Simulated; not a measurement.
## Where Au_Sr puts its levels in the gap of SrO (Fm-3m)

Wanted: the transition levels of a substitutional impurity in SrO (Fm-3m), from a cell of 54 host atoms with 1 Sr taken out and 1 Au put in.

Method: place-levels on r2SCAN runs: charge-transition levels and formation energies with image-charge correction and potential alignment at the atomic sites; PAW set soft_1.

## (1) The structure

The cell holds 54 atoms: 26 Sr, 27 O and 1 Au. Its edges and angles: a = 10.947 Å, b = 10.947 Å, c = 10.947 Å, α = 60.0°, β = 60.0°, γ = 60.0°. It derives from SrO (space group Fm-3m). Nearest the centre at fractional (0.500, 0.500, 0.500): Au27 at 0.00 Å, O30 at 2.58 Å, O36 at 2.58 Å, O52 at 2.58 Å, O48 at 2.58 Å, O46 at 2.58 Å, O34 at 2.58 Å, Sr11 at 3.65 Å.

As a file:

```xyz
54
Lattice="0.0000 7.7404 7.7404 7.7404 0.0000 7.7404 7.7404 7.7404 0.0000" Properties=species:S:1:pos:R:3 pbc="T T T"
Sr    2.5801    2.5801    2.5801
O     0.0000    0.0000    0.0000
Sr    5.1603    5.1603    2.5801
O     2.5801    2.5801    0.0000
Sr    7.7404    7.7404    2.5801
O     5.1603    5.1603    0.0000
Sr    5.1603    2.5801    5.1603
O     2.5801    0.0000    2.5801
Sr    7.7404    5.1603    5.1603
O     5.1603    2.5801    2.5801
Sr   10.3205    7.7404    5.1603
O     7.7404    5.1603    2.5801
Sr    7.7404    2.5801    7.7404
O     5.1603    0.0000    5.1603
Sr   10.3205    5.1603    7.7404
O     7.7404    2.5801    5.1603
Sr   12.9007    7.7404    7.7404
O    10.3205    5.1603    5.1603
Sr    2.5801    5.1603    5.1603
O     0.0000    2.5801    2.5801
Sr    5.1603    7.7404    5.1603
O     2.5801    5.1603    2.5801
Sr    7.7404   10.3205    5.1603
O     5.1603    7.7404    2.5801
Sr    5.1603    5.1603    7.7404
O     2.5801    2.5801    5.1603
Au    7.7404    7.7404    7.7404
O     5.1603    5.1603    5.1603
Sr   10.3205   10.3205    7.7404
O     7.7404    7.7404    5.1603
Sr    7.7404    5.1603   10.3205
O     5.1603    2.5801    7.7404
Sr   10.3205    7.7404   10.3205
O     7.7404    5.1603    7.7404
Sr   12.9007   10.3205   10.3205
O    10.3205    7.7404    7.7404
Sr    2.5801    7.7404    7.7404
O     0.0000    5.1603    5.1603
Sr    5.1603   10.3205    7.7404
O     2.5801    7.7404    5.1603
Sr    7.7404   12.9007    7.7404
O     5.1603   10.3205    5.1603
Sr    5.1603    7.7404   10.3205
O     2.5801    5.1603    7.7404
Sr    7.7404   10.3205   10.3205
O     5.1603    7.7404    7.7404
Sr   10.3205   12.9007   10.3205
O     7.7404   10.3205    7.7404
Sr    7.7404    7.7404   12.9007
O     5.1603    5.1603   10.3205
Sr   10.3205   10.3205   12.9007
O     7.7404    7.7404   10.3205
Sr   12.9007   12.9007   12.9007
O    10.3205   10.3205   10.3205
```

Screening for the image-charge correction: ε∞ = 3.86, ε0 = 21.43, computed on the host (DFPT, PBEsol, on the r2SCAN cell), and a cell off the functional's own equilibrium shifts the ionic part.

The cell's shortest repeat is 10.9 Å.

## (2) The runs of each charge state

A transition level is the Fermi level at which two charge states cost the same, so each charge needs its own total energy, at its own relaxed structure.

Random displacements of about 0.05 Å break the site symmetry at the start, so that the relaxation can reach a distorted minimum if there is one. Forces are taken at one point at (¼, ¼, ¼). The cell holds 1 electron more than the neutral one, with a uniform background that keeps it neutral on the whole.

The sampling was tested on the host first: at the k-points planned (1x1x1 shifted 0.25 0.25 0.25) its energy lies 0.003 eV an atom from the dense-mesh value, under the bound of 0.02 eV set for this test; that bounds the host's error, not the defect's.

One of the inputs; charge, spin and start change from state to state.

qm1.relax/input.yaml reads:

```yaml
crystal:
  lattice:
    - [0.0, 2.58013597, 2.58013597]
    - [2.58013597, 0.0, 2.58013597]
    - [2.58013597, 2.58013597, 0.0]
  atoms:
    - { symbol: Sr, position: [0.5, 0.5, 0.5] }
    - { symbol: O, position: [0.0, 0.0, 0.0] }
  supercell: [3, 3, 3]
  defects: [{ substitution: { at: 26, symbol: Au } }]
total_charge: -1
basis:
  ecutwfc: 500
  xc_grid: 2
hamiltonian:
  xc: r2scan
  pseudopotentials: { kind: paw, paw: { folder: soft_1 } }
kpoints:
  mp_grid: { grid: [1, 1, 1], shift: [0.25, 0.25, 0.25] }
scf:
  occupations: { method: fixed }
  max_iter: 80
output:
  forces: true
  charged_corrections: { epsilon: 3.86, static_epsilon: 21.43 }
relax:
  f_tol: 0.02
  max_steps: 80
  random_displacement: { amplitude: 0.05, seed: 77 }
checkpoint:
  write: "../qm1.relax.run"
  compress: false
  write_wavefunctions: true
  write_every: 100000
```

Started as:

```console
> dft run input.yaml --threads 4 --pin off --max-ram 15073MiB --backend cpu --events-out ev --progress --plain --runs-dir out
```

Defect states can disperse in a cell of this size, so the energy is taken again at a 2×2×2 shifted mesh, on the relaxed structure.

The run of this state that the levels use, under r2SCAN:

qm1.point/input.yaml reads:

```yaml
crystal:
  checkpoint: "../qm1.relax.run"
  host: checkpoint
total_charge: -1
basis:
  ecutwfc: 500
  xc_grid: 2
hamiltonian:
  xc: r2scan
  pseudopotentials: { kind: paw, paw: { folder: soft_1 } }
kpoints:
  mp_grid: { grid: [2, 2, 2], shift: [0.5, 0.5, 0.5] }
scf:
  occupations: { method: fermi_dirac, width: 0.01 }
  max_iter: 80
output:
  forces: true
  eigenvalues: true
  charged_corrections:
    epsilon: 3.86
    static_epsilon: 21.43
    defect_position: [0.5, 0.5, 0.5]
  eigenstates: { localisation: true }
  populations: true
  band_densities: [{ bands: [v1, v1] }, { bands: [c1, c1] }]
  write_density: true
  write_potential: true
  volumetric_format: npy
  elf: true
checkpoint:
  read: "../qm1.relax.run"
  write: "../qm1.point.run"
  compress: false
  write_wavefunctions: false
  write_every: 100000
```

Started as:

```console
> dft run input.yaml --threads 4 --pin off --max-ram 15073MiB --backend cpu --events-out ev --progress --plain --runs-dir out
```

Relaxations under r2SCAN at one point at (¼, ¼, ¼); times on 4 threads of Arm Neoverse V2, shared host:

| charge | moment (μB) | occupations | outcome | steps | largest displacement against the far atoms (Å) | time |
| --- | --- | --- | --- | --- | --- | --- |
| −1 | 0 | fixed | converged | 27 | 0.99 | 8.6 min |
| 0 | 1 | fixed | converged | 17 | 0.40 | 12 min |
| +1 | 0 | fixed | not converged | - | - | 1.7 min |
| +1 | 0 | fermi-dirac | converged | 12 | 0.46 | 5.2 min |
| +1 | 2 | fixed | converged | 5 | 0.14 | 5 min |

Single points under r2SCAN at a 2×2×2 shifted mesh; times on 4 threads of Arm Neoverse V2, shared host:

| charge | moment (μB) | occupations | outcome | time |
| --- | --- | --- | --- | --- |
| −1 | 0 | fermi-dirac | converged | 2.4 min |
| 0 | 1 | fermi-dirac | converged | 4.5 min |
| +1 | 0 | fermi-dirac | converged | 2.3 min |
| +1 | 2 | fermi-dirac | converged | 4.9 min |

Distances (Å) from Au27 to the nearest atoms after relaxation with r2SCAN:

| charge | moment (μB) | 1. | 2. | 3. | 4. | 5. | 6. |
| --- | --- | --- | --- | --- | --- | --- | --- |
| −1 | 0 | O 2.13 | O 2.13 | Sr 2.88 | O 2.96 | O 2.97 | Sr 3.25 |
| 0 | 1 | O 2.18 | O 2.18 | O 2.78 | O 2.78 | O 2.78 | O 2.78 |
| +1 | 0 | O 2.12 | O 2.12 | O 2.12 | O 2.12 | O 2.91 | O 2.91 |
| +1 | 2 | O 2.44 | O 2.44 | O 2.46 | O 2.46 | O 2.46 | O 2.46 |

## (3) Placing the levels, r2SCAN

A charged cell interacts with its images and the background, and its potential has another zero than the host's. place-levels removes the first by a point-charge model, screened by the static dielectric constant since the ions have relaxed around the charge, and the second by comparing potentials at atoms far from the defect.

The host is a run of the defect-free crystal in the same cutoffs, grids and k-points, so that basis and sampling errors cancel in part in the differences. Its band edges come from a run of the primitive cell that searches the zone for them. Chemical potentials are energies per atom of Sr (fcc) and Au (fcc), run with the same functional and cutoff.

levels.point.yaml reads:

```yaml
host:
  run: host.point.run
  levels_from: { run: edges.point.run }
states: [qm1.point.run, q0_M1.point.run, qp1.point.run, qp1_M2.point.run]
geometry_from:
  qm1.point.run: qm1.relax.run
  q0_M1.point.run: q0_M1.relax.run
  qp1.point.run: qp1.relax_smeared.run
  qp1_M2.point.run: qp1_M2.relax.run
chemical_potentials:
  Sr:
    energy: -3555.131429
    dataset: "<sha256 of the dataset>"
  Au:
    energy: -13165.138693
    dataset: "<sha256 of the dataset>"
epsilon: 3.86
static_epsilon: 21.43
vertical:
  - { from: qm1.point.run, to: qm1.point_neutral.run }
  - { from: qp1.point.run, to: qp1.point_neutral.run }
  - { from: qp1_M2.point.run, to: qp1_M2.point_neutral.run }
```

Started as:

```console
> dft place-levels levels.point.yaml -- --threads 4 --pin off --max-ram 15073MiB
```

Elapsed: 0.51 s, on 4 threads of Arm Neoverse V2, shared host.

**Question.** What will these runs give for the gap of the host, level (plus 1/0) and level (0/minus 1)?

Of the charges placed (−1, 0 and +1), the lowest changes at 1.03 eV (+1/0) and 1.09 eV (0/−1) above the valence top, in a gap of 3.80 eV. Charges above +1 and below −1 were not placed, so these runs say nothing of levels that involve them. States placed: +1 at 0 μB and 2 μB; 0 at 1 μB; −1 at 0 μB. Other spin states or structures, where not listed, weren't placed.

```
gap of the host                                                             : 3.80 eV (r2SCAN)
level (plus 1/0)                                                            : 1.03 eV above the valence top
level (0/minus 1)                                                           : 1.09 eV above the valence top
lowest of the charges placed, just above the valence top (0.02 eV)          : +1
lowest of the charges placed, just below the conduction bottom (0.02 eV)    : −1
lowest formation energy at mid-gap of the charges run, elemental references : 6.05 eV
```

At charge −1 the atom put in ends up to 1.0 Å from its starting place, so the name tells the start alone and the levels can join different sites. Au is taken at its element; compounds, which aren't counted here, bound the chemical potentials and would shift these formation energies. The program doubts the alignment of potentials for at least one state, a sign that the cell is small. Keep in mind: r2SCAN makes the gap too small and tends to spread out bound carriers; where a gas molecule sets a chemical potential or the host's formation energy, its binding is uncorrected; spin–orbit coupling, which can matter with heavy atoms, is left out.

[Logs are printed without paths, hosts, clocks, repeated set-up lines and the standing remarks that a program may print on its own settings, such as how far it seeks lower states.]

[Hosts, paths, dates, database ids (printed as entryN), source tags and the programs' standing remarks are cut or masked in the printed files.]

[Where a table of states has a column of steps, it counts the stored structures, which are thinned; the runs took as many ionic steps or more.]

[A defect's name tells the site on which it was built; relaxed atoms can leave that site.]

[For some hosts the program warned that the k-mesh of the response run may be too coarse for force constants and the static dielectric constant; such warnings are not shown here.]
